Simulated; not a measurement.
# Phonons of Cu2Se (Fm-3m) against volume, part 2 of 2

Aim: how the phonons of Cu2Se (Fm-3m) shift with volume, and the thermal expansion that follows.

DFT PBEsol, scalar-relativistic, plane waves, PAW; PAW set soft_1.

So far, highest frequency on the path or at a solved wavevector (cm⁻¹): step 2 (response at finite wavevector) 202.

## 4. Phonons at the other volume, volume ratio 0.97

The phonons are repeated at this volume on the same k and q meshes.

File input.yaml:

```yaml
crystal:
  lattice:
    - [0.0, 2.8302699409, 2.8302699409]
    - [2.8302699409, 0.0, 2.8302699409]
    - [2.8302699409, 2.8302699409, 0.0]
  atoms:
    - { symbol: Cu, position: [0.75, 0.75, 0.75] }
    - { symbol: Cu, position: [0.25, 0.25, 0.25] }
    - { symbol: Se, position: [0.0, 0.0, 0.0] }
kpoints:
  mp_grid: { grid: [12, 12, 12] }
hamiltonian:
  xc: pbesol
  pseudopotentials: { kind: paw, paw: { folder: soft_1 }, xc_functional: pbe }
scf:
  occupations: { method: methfessel_paxton, width: 0.2 }
output:
  eigenvalues: true
phonons:
  method: dfpt
  qmesh: [4, 4, 4]
  temperatures: { t_max: 1000, t_step: 50 }
  qpath:
    path:
      - [[0.0, 0.0, 0.0], [0.5, 0.0, 0.5], [0.625, 0.25, 0.625]]
      - [[0.375, 0.375, 0.75], [0.0, 0.0, 0.0], [0.5, 0.5, 0.5], [0.5, 0.25, 0.75], [0.5, 0.0, 0.5]]
    npoints: 10
```

The run is started by

```
$ dft run input.yaml --threads 4 --pin off --max-ram 10240MiB --backend cpu --events-out ev --progress --plain --runs-dir out
```

Numbers of over 12 decimals in the logs are rounded to 6 here.

Output:

```text
[...]
Crystal: 3 atoms, lattice volume = 45.343 Å³
Basis set: ecut = 420 eV, 893 PW (Γ), exchange–correlation on 54×54×54 points (8 copies of the dense FFT grid, shifted against one another)
Bands: 33, of which v1, the nominal top of the filled ones, is band 27 counted from 1 (26 counted from 0)
Symmetry: 48 space group operations
k-points: 72 of 1728
[...]
SCF iter   1: F=—  HF=-18601.924966 eV  |F-HF|=—  |Δ(HF+E_count)|=         —  Δρ=4.69e-2  dr2=9.15e-1  ethr=3.10e-3  ⟨swp⟩=4.3  Hψ=8034  notcnv=0
[...]
SCF iter  12: F=-18601.661347 eV  HF=-18601.661347 eV  |F-HF|=3.64e-12  |Δ(HF+E_count)|=  1.82e-11  S|Δr|=    0.00e0  Δρ=1.03e-7  dr2=3.78e-12  ethr=1.00e-12  ⟨swp⟩=9.9  Hψ=12367  notcnv=0
SCF 1 converged in 12 iterations: F = -18601.661347 eV  dr2 = 3.78e-12
[...]
SCF iter   3: F=-18601.661347 eV  HF=-18601.661347 eV  |F-HF|=3.64e-12  |Δ(HF+E_count)|=  3.64e-12  S|Δr|=    0.00e0  Δρ=6.48e-8  dr2=1.03e-12  ethr=1.00e-12  ⟨swp⟩=1.4  Hψ=5109  notcnv=0
SCF 2 converged in 3 iterations: F = -18601.661347 eV  dr2 = 1.03e-12
k-points: 163 of 1728 (irreducible under 8 space group operations, time reversal used)
[...]
SCF iter   6: F=-18601.661586 eV  HF=-18601.661586 eV  |F-HF|=7.28e-12  |Δ(HF+E_count)|=  7.28e-12  Δρ=2.53e-7  dr2=1.24e-11  ethr=1.00e-12  ⟨swp⟩=7.0  Hψ=16116  notcnv=0
[...]
SCF 3 converged in 6 iterations: F = -18601.661586 eV  dr2 = 1.24e-11
NSCF: frozen V_eff on 72 k-points
[...]
SCF converged after 12 iterations
[...]
Free energy (F): -18601.661347 eV
[...]
Internal energy: -18601.661430 eV  (E = F + TS)
E sigma→0 (E₀):  -18601.661368 eV
Entropy (-TS):   0.000083 eV (0.028 meV/atom)
Fermi energy:    13.966950 eV
[...]
--- Band table (eV; the first three rows and the last of 72) ---
  k-point 0: bands = [... 23 lower, 11.6682, 12.8191, 13.9872, 13.9872, 13.9872, 16.8413, 16.8413, 16.8413, ... 2 higher]
  k-point 1: bands = [... 23 lower, 11.6207, 12.6880, 13.8874, 13.8874, 14.0290, 16.8450, 17.0474, 17.0474, ... 2 higher]
  k-point 2: bands = [... 23 lower, 11.4897, 12.3101, 13.6805, 13.6805, 14.0936, 17.1357, 17.5128, 17.5128, ... 2 higher]
  k-point 71: bands = [... 23 lower, 11.0809, 11.1215, 11.8848, 11.8848, 17.9437, 18.2263, 18.2263, 18.2759, ... 2 higher]
[...]
ASR residual: 1.451e-5 → 0.000e0 eV/Å²; symmetrization residual: 1.052e-6 eV/Å²
  ASR residual per site (eV/Å²): 1.37e-5 1.37e-5 1.45e-5
  Γ frequencies (cm⁻¹): 0.00 0.00 0.00 117.18 117.18 117.18 118.76 118.76 118.76
--- Phonons (arbitrary-q DFPT): 8 irreducible q on the 4×4×4 mesh ---
[...]
interpolated dispersion: 62 rows × 9 modes
[...]
```

It took 15 min on 4 threads of Arm Neoverse V1, shared host; peak memory 5.8 GiB; 57 min of CPU time.

This step gave:

| Quantity | Value |
| --- | --- |
| sum-rule residual before enforcement | 1.45e-5 eV/Å² |
| lowest frequency on the path | -65.82 cm⁻¹ |
| highest frequency on the path or at a solved wavevector | 216.2 cm⁻¹ |
| highest optical mode at the zone centre (no LO-TO term) | 118.8 cm⁻¹ |
| lowest optical zone-centre mode | 117.2 cm⁻¹ |
| lowest mode on the q mesh (acoustic modes at Γ apart) | -65.82 cm⁻¹ |

Frequencies (cm⁻¹) solved at each irreducible wavevector; negative means imaginary. Frequencies by wavevector, by row:

| q in reciprocal lattice units | star | mode 1 | mode 2 | mode 3 | mode 4 | mode 5 | mode 6 | mode 7 | mode 8 | mode 9 |
| --- | --- | --- | --- | --- | --- | --- | --- | --- | --- | --- |
| 0 0 0 | 1 | 0 | 0 | 0 | 117.2 | 117.2 | 117.2 | 118.8 | 118.8 | 118.8 |
| 0 0 0.25 | 8 | -22.5 | -22.5 | 76.8 | 111.9 | 111.9 | 112.6 | 156.1 | 156.1 | 195.9 |
| 0 0 -0.5 | 4 | -44.9 | -44.9 | 53.1 | 111.6 | 111.6 | 135.3 | 172.5 | 172.5 | 216.1 |
| 0 0.25 0.25 | 6 | -29.6 | -29.6 | 99.7 | 104.9 | 104.9 | 110.4 | 180.9 | 180.9 | 188.5 |
| 0 0.25 -0.5 | 24 | -50.6 | 21.4 | 77 | 102.9 | 108.2 | 129.3 | 193 | 197.4 | 212.7 |
| 0 0.25 -0.25 | 12 | -34.5 | 47.5 | 65.8 | 98.7 | 112.1 | 125.2 | 178.2 | 198.1 | 209.8 |
| 0 -0.5 -0.5 | 3 | -65.8 | -65.8 | 96.9 | 107.6 | 107.6 | 134.6 | 202.3 | 205.1 | 205.1 |
| 0.25 -0.5 -0.25 | 6 | -44.1 | 60.8 | 60.8 | 89.7 | 114.8 | 128.5 | 207 | 207 | 210.1 |

The highest optical mode at the zone centre (no LO-TO term) is 118.8 cm⁻¹, +12.5 cm⁻¹ against the base run.

## 5. Relaxing at another volume, volume ratio 1.03

The volume is scaled by 1.03 and held; symmetry leaves nothing to relax, so this is a single point. The modes can then be followed against volume.

input.yaml, the sections that differ from step 4:

```yaml
crystal:
  lattice:
    - [0.0, 2.8874625204, 2.8874625204]
    - [2.8874625204, 0.0, 2.8874625204]
    - [2.8874625204, 2.8874625204, 0.0]
  atoms:
    - { symbol: Cu, position: [0.75, 0.75, 0.75] }
    - { symbol: Cu, position: [0.25, 0.25, 0.25] }
    - { symbol: Se, position: [0.0, 0.0, 0.0] }
output:
  forces: true
  stress: true
  eigenvalues: true
# kpoints, hamiltonian, scf: as in step 4
# phonons: removed
```

Output:

```text
[...]
Crystal: 3 atoms, lattice volume = 48.148 Å³
Basis set: ecut = 420 eV, 941 PW (Γ), exchange–correlation on 60×60×60 points (8 copies of the dense FFT grid, shifted against one another)
Bands: 33, of which v1, the nominal top of the filled ones, is band 27 counted from 1 (26 counted from 0)
Symmetry: 48 space group operations
[...]
k-points: 72 of 1728
[...]
k-point 0: bands = [... 23 lower, 10.7006, 11.5347, 12.8049, 12.8049, 12.8049, 15.7940, 15.7940, 15.7940, ... 2 higher]
  k-point 1: bands = [... 23 lower, 10.6584, 11.4606, 12.7182, 12.7182, 12.8391, 15.7351, 15.9820, 15.9820, ... 2 higher]
  k-point 2: bands = [... 23 lower, 10.5413, 11.2037, 12.5339, 12.5339, 12.8865, 15.9132, 16.4140, 16.4140, ... 2 higher]
  k-point 71: bands = [... 23 lower, 10.1614, 10.2063, 10.8939, 10.8939, 16.7457, 16.8935, 16.8935, 17.0240, ... 2 higher]
[key lines of the parts left out:]
SCF converged after 10 iterations
Free energy (F): -18601.662985 eV
Fermi energy:    12.767798 eV
P = ⅓ Tr σ = -2.7424 GPa (-27.424 kbar)
```

The job ended after 2 s (4 threads; peak memory 0.41 GiB; 7.1 s of CPU time).

Numbers from this step:

* pressure: -2.742 GPa
* volume per atom: 16.05 Å³

The run ends at a pressure of -2.74 GPa.

## 6. Phonons at the other volume, volume ratio 1.03

The phonons are repeated at this volume on the same k and q meshes.

Changes to input.yaml since step 5:

```diff
@@ -17,4 +17,11 @@
 output:
-  forces: true
-  stress: true
   eigenvalues: true
+phonons:
+  method: dfpt
+  qmesh: [4, 4, 4]
+  temperatures: { t_max: 1000, t_step: 50 }
+  qpath:
+    path:
+      - [[0.0, 0.0, 0.0], [0.5, 0.0, 0.5], [0.625, 0.25, 0.625]]
+      - [[0.375, 0.375, 0.75], [0.0, 0.0, 0.0], [0.5, 0.5, 0.5], [0.5, 0.25, 0.75], [0.5, 0.0, 0.5]]
+    npoints: 10
```

Output:

```text
[...]
Crystal: 3 atoms, lattice volume = 48.148 Å³
Basis set: ecut = 420 eV, 941 PW (Γ), exchange–correlation on 60×60×60 points (8 copies of the dense FFT grid, shifted against one another)
Bands: 33, of which v1, the nominal top of the filled ones, is band 27 counted from 1 (26 counted from 0)
Symmetry: 48 space group operations
k-points: 72 of 1728
[...]
k-point 71: bands = [... 23 lower, 10.1614, 10.2063, 10.8939, 10.8939, 16.7456, 16.8935, 16.8935, 17.0240, ... 2 higher]
[...]
ASR residual: 7.573e-5 → 0.000e0 eV/Å²; symmetrization residual: 3.856e-7 eV/Å²
  ASR residual per site (eV/Å²): 7.57e-5 7.57e-5 2.60e-5
  Γ frequencies (cm⁻¹): 0.00 0.00 0.00 73.74 73.74 73.74 94.20 94.20 94.20
--- Phonons (arbitrary-q DFPT): 8 irreducible q on the 4×4×4 mesh ---
[...]
interpolated dispersion: 62 rows × 9 modes
[...]
[key lines of the parts left out:]
SCF converged after 13 iterations
Free energy (F): -18601.662985 eV
Fermi energy:    12.767783 eV
```

Run time: 15 min. Hardware: 4 threads; peak memory 5.6 GiB.

This step gave:

```yaml
sum_rule_residual_before_enforcement: 7.57e-5 eV/Å²
lowest_frequency_on_the_path: -62.46 cm⁻¹
highest_frequency_on_the_path_or_at_a_solved_wavevector: 188.9 cm⁻¹
highest_optical_mode_at_the_zone_centre_no_lo_to_term: 94.2 cm⁻¹
lowest_optical_zone_centre_mode: 73.74 cm⁻¹
lowest_mode_on_the_q_mesh_acoustic_modes_at_gamma_apart: -62.46 cm⁻¹
```

The highest optical mode at the zone centre (no LO-TO term) is 94.2 cm⁻¹, -12.1 cm⁻¹ against the base run.

## 7. Grüneisen parameters

The Grüneisen parameter of a mode is minus the logarithmic change of its frequency with volume, −d ln ω / d ln V; weighted by heat capacity it gives the expansion.

Numbers from this step:

```yaml
bulk_modulus: 100.5 GPa
```

The phonon branches at the labelled points (cm⁻¹):

| point | branch 1 | branch 2 | branch 3 | branch 4 | branch 5 | branch 6 | branch 7 | branch 8 | branch 9 |
| --- | --- | --- | --- | --- | --- | --- | --- | --- | --- |
| Γ | 0 | 0 | 0 | 96 | 96 | 96 | 106 | 106 | 106 |
| halfway | -29 | -29 | 92 | 95 | 95 | 100 | 164 | 164 | 175 |
| X | -64 | -64 | 87 | 99 | 99 | 123 | 188 | 188 | 191 |
| halfway | -62 | -52 | 83 | 96 | 100 | 121 | 186 | 192 | 192 |
| U | -56 | -20 | 71 | 92 | 101 | 119 | 182 | 193 | 198 |
| jump to K | -56 | -20 | 71 | 92 | 101 | 119 | 182 | 193 | 198 |
| halfway | -22 | 34 | 68 | 90 | 103 | 109 | 145 | 168 | 184 |
| Γ | 0 | 0 | 0 | 96 | 96 | 96 | 106 | 106 | 106 |
| halfway | -22 | -22 | 69 | 101 | 101 | 104 | 138 | 138 | 181 |
| L | -43 | -43 | 41 | 101 | 101 | 126 | 155 | 155 | 202 |
| halfway | -42 | 39 | 44 | 90 | 102 | 120 | 172 | 180 | 201 |
| W | -46 | 54 | 54 | 79 | 106 | 117 | 193 | 193 | 194 |
| halfway | -55 | -43 | 82 | 87 | 104 | 120 | 190 | 191 | 193 |
| X | -64 | -64 | 87 | 99 | 99 | 123 | 188 | 188 | 191 |

The same for volume x 0.97:

```csv
point,branch 1,branch 2,branch 3,branch 4,branch 5,branch 6,branch 7,branch 8,branch 9
Γ,0,0,0,117,117,117,119,119,119
X,-66,-66,97,108,108,135,202,205,205
U,-57,8,79,101,110,130,199,206,214
K,-57,8,79,101,110,130,199,206,214
Γ,0,0,0,117,117,117,119,119,119
L,-45,-45,53,112,112,135,172,172,216
W,-44,61,61,90,115,128,207,207,210
X,-66,-66,97,108,108,135,202,205,205
```

The same for volume x 1.03:

| point | branch 1 | branch 2 | branch 3 | branch 4 | branch 5 | branch 6 | branch 7 | branch 8 | branch 9 |
| --- | --- | --- | --- | --- | --- | --- | --- | --- | --- |
| Γ | 0 | 0 | 0 | 74 | 74 | 74 | 94 | 94 | 94 |
| X | -62 | -62 | 77 | 92 | 92 | 112 | 172 | 172 | 180 |
| U | -55 | -29 | 62 | 84 | 93 | 109 | 165 | 181 | 183 |
| K | -55 | -29 | 62 | 84 | 93 | 109 | 165 | 181 | 183 |
| Γ | 0 | 0 | 0 | 74 | 74 | 74 | 94 | 94 | 94 |
| L | -41 | -41 | 27 | 91 | 91 | 117 | 138 | 138 | 189 |
| W | -48 | 48 | 48 | 69 | 99 | 106 | 178 | 180 | 180 |
| X | -62 | -62 | 77 | 92 | 92 | 112 | 172 | 172 | 180 |

The first set of phonon branches as a text plot (rows in cm⁻¹):

```
    210 |
    199 |               *******               ****************
    187 |       *****************           **         *** ******
    175 |      ***         **  * *                   ***
    163 |    ***             ** *          *       ***
    152 |    **                * ***      *   *****
    140 |   *                   * ***       **
    128 |  *         **          *  *    * *   ******          **
    116 | **     ****  *********  ** *  ***  **      **********
    105 |******** *********************** ***********************
     93 |************  *********************        ****      **
     81 |    **      ****                               *********
     69 |                **     **         ***
     58 |   *              *****  **      *   *          ***
     46 |  *                ***     *    *     **********  *
     34 |                      ***                    *
     22 | *                *      ** *  *            *
     11 | ***                       **
     -1 |*                          *******
    -13 |    **                  ***       *        *       *
    -25 |      *         **    **           **
    -36 |       *       *    **               *** *****      *
    -48 |        *     *   **                    **    ********
    -60 |         *********                                   ***
         Γ           X  U|K            Γ         L        W     X
```

## 8. What came out

* bulk modulus: 100 GPa

**Reading.** No expansion is given, because modes are imaginary at one volume or more. The highest optical mode at Γ goes from 119 to 94 cm⁻¹ as the cell grows, a Grüneisen parameter of 3.86. Branches are matched by rank, so values near crossings are rough. With no gap, or one that is small against the smearing, the frequencies hang on the k mesh and the smearing, most of all near Kohn anomalies. The PAW files were made for PBE and serve the other functionals too.

[Logs are printed without paths, hosts, clocks, repeated set-up lines and the standing remarks that a program may print on its own settings, such as how far it seeks lower states.]

[Hosts, paths, dates, database ids (printed as entryN), source tags and the programs' standing remarks are cut or masked in the printed files.]
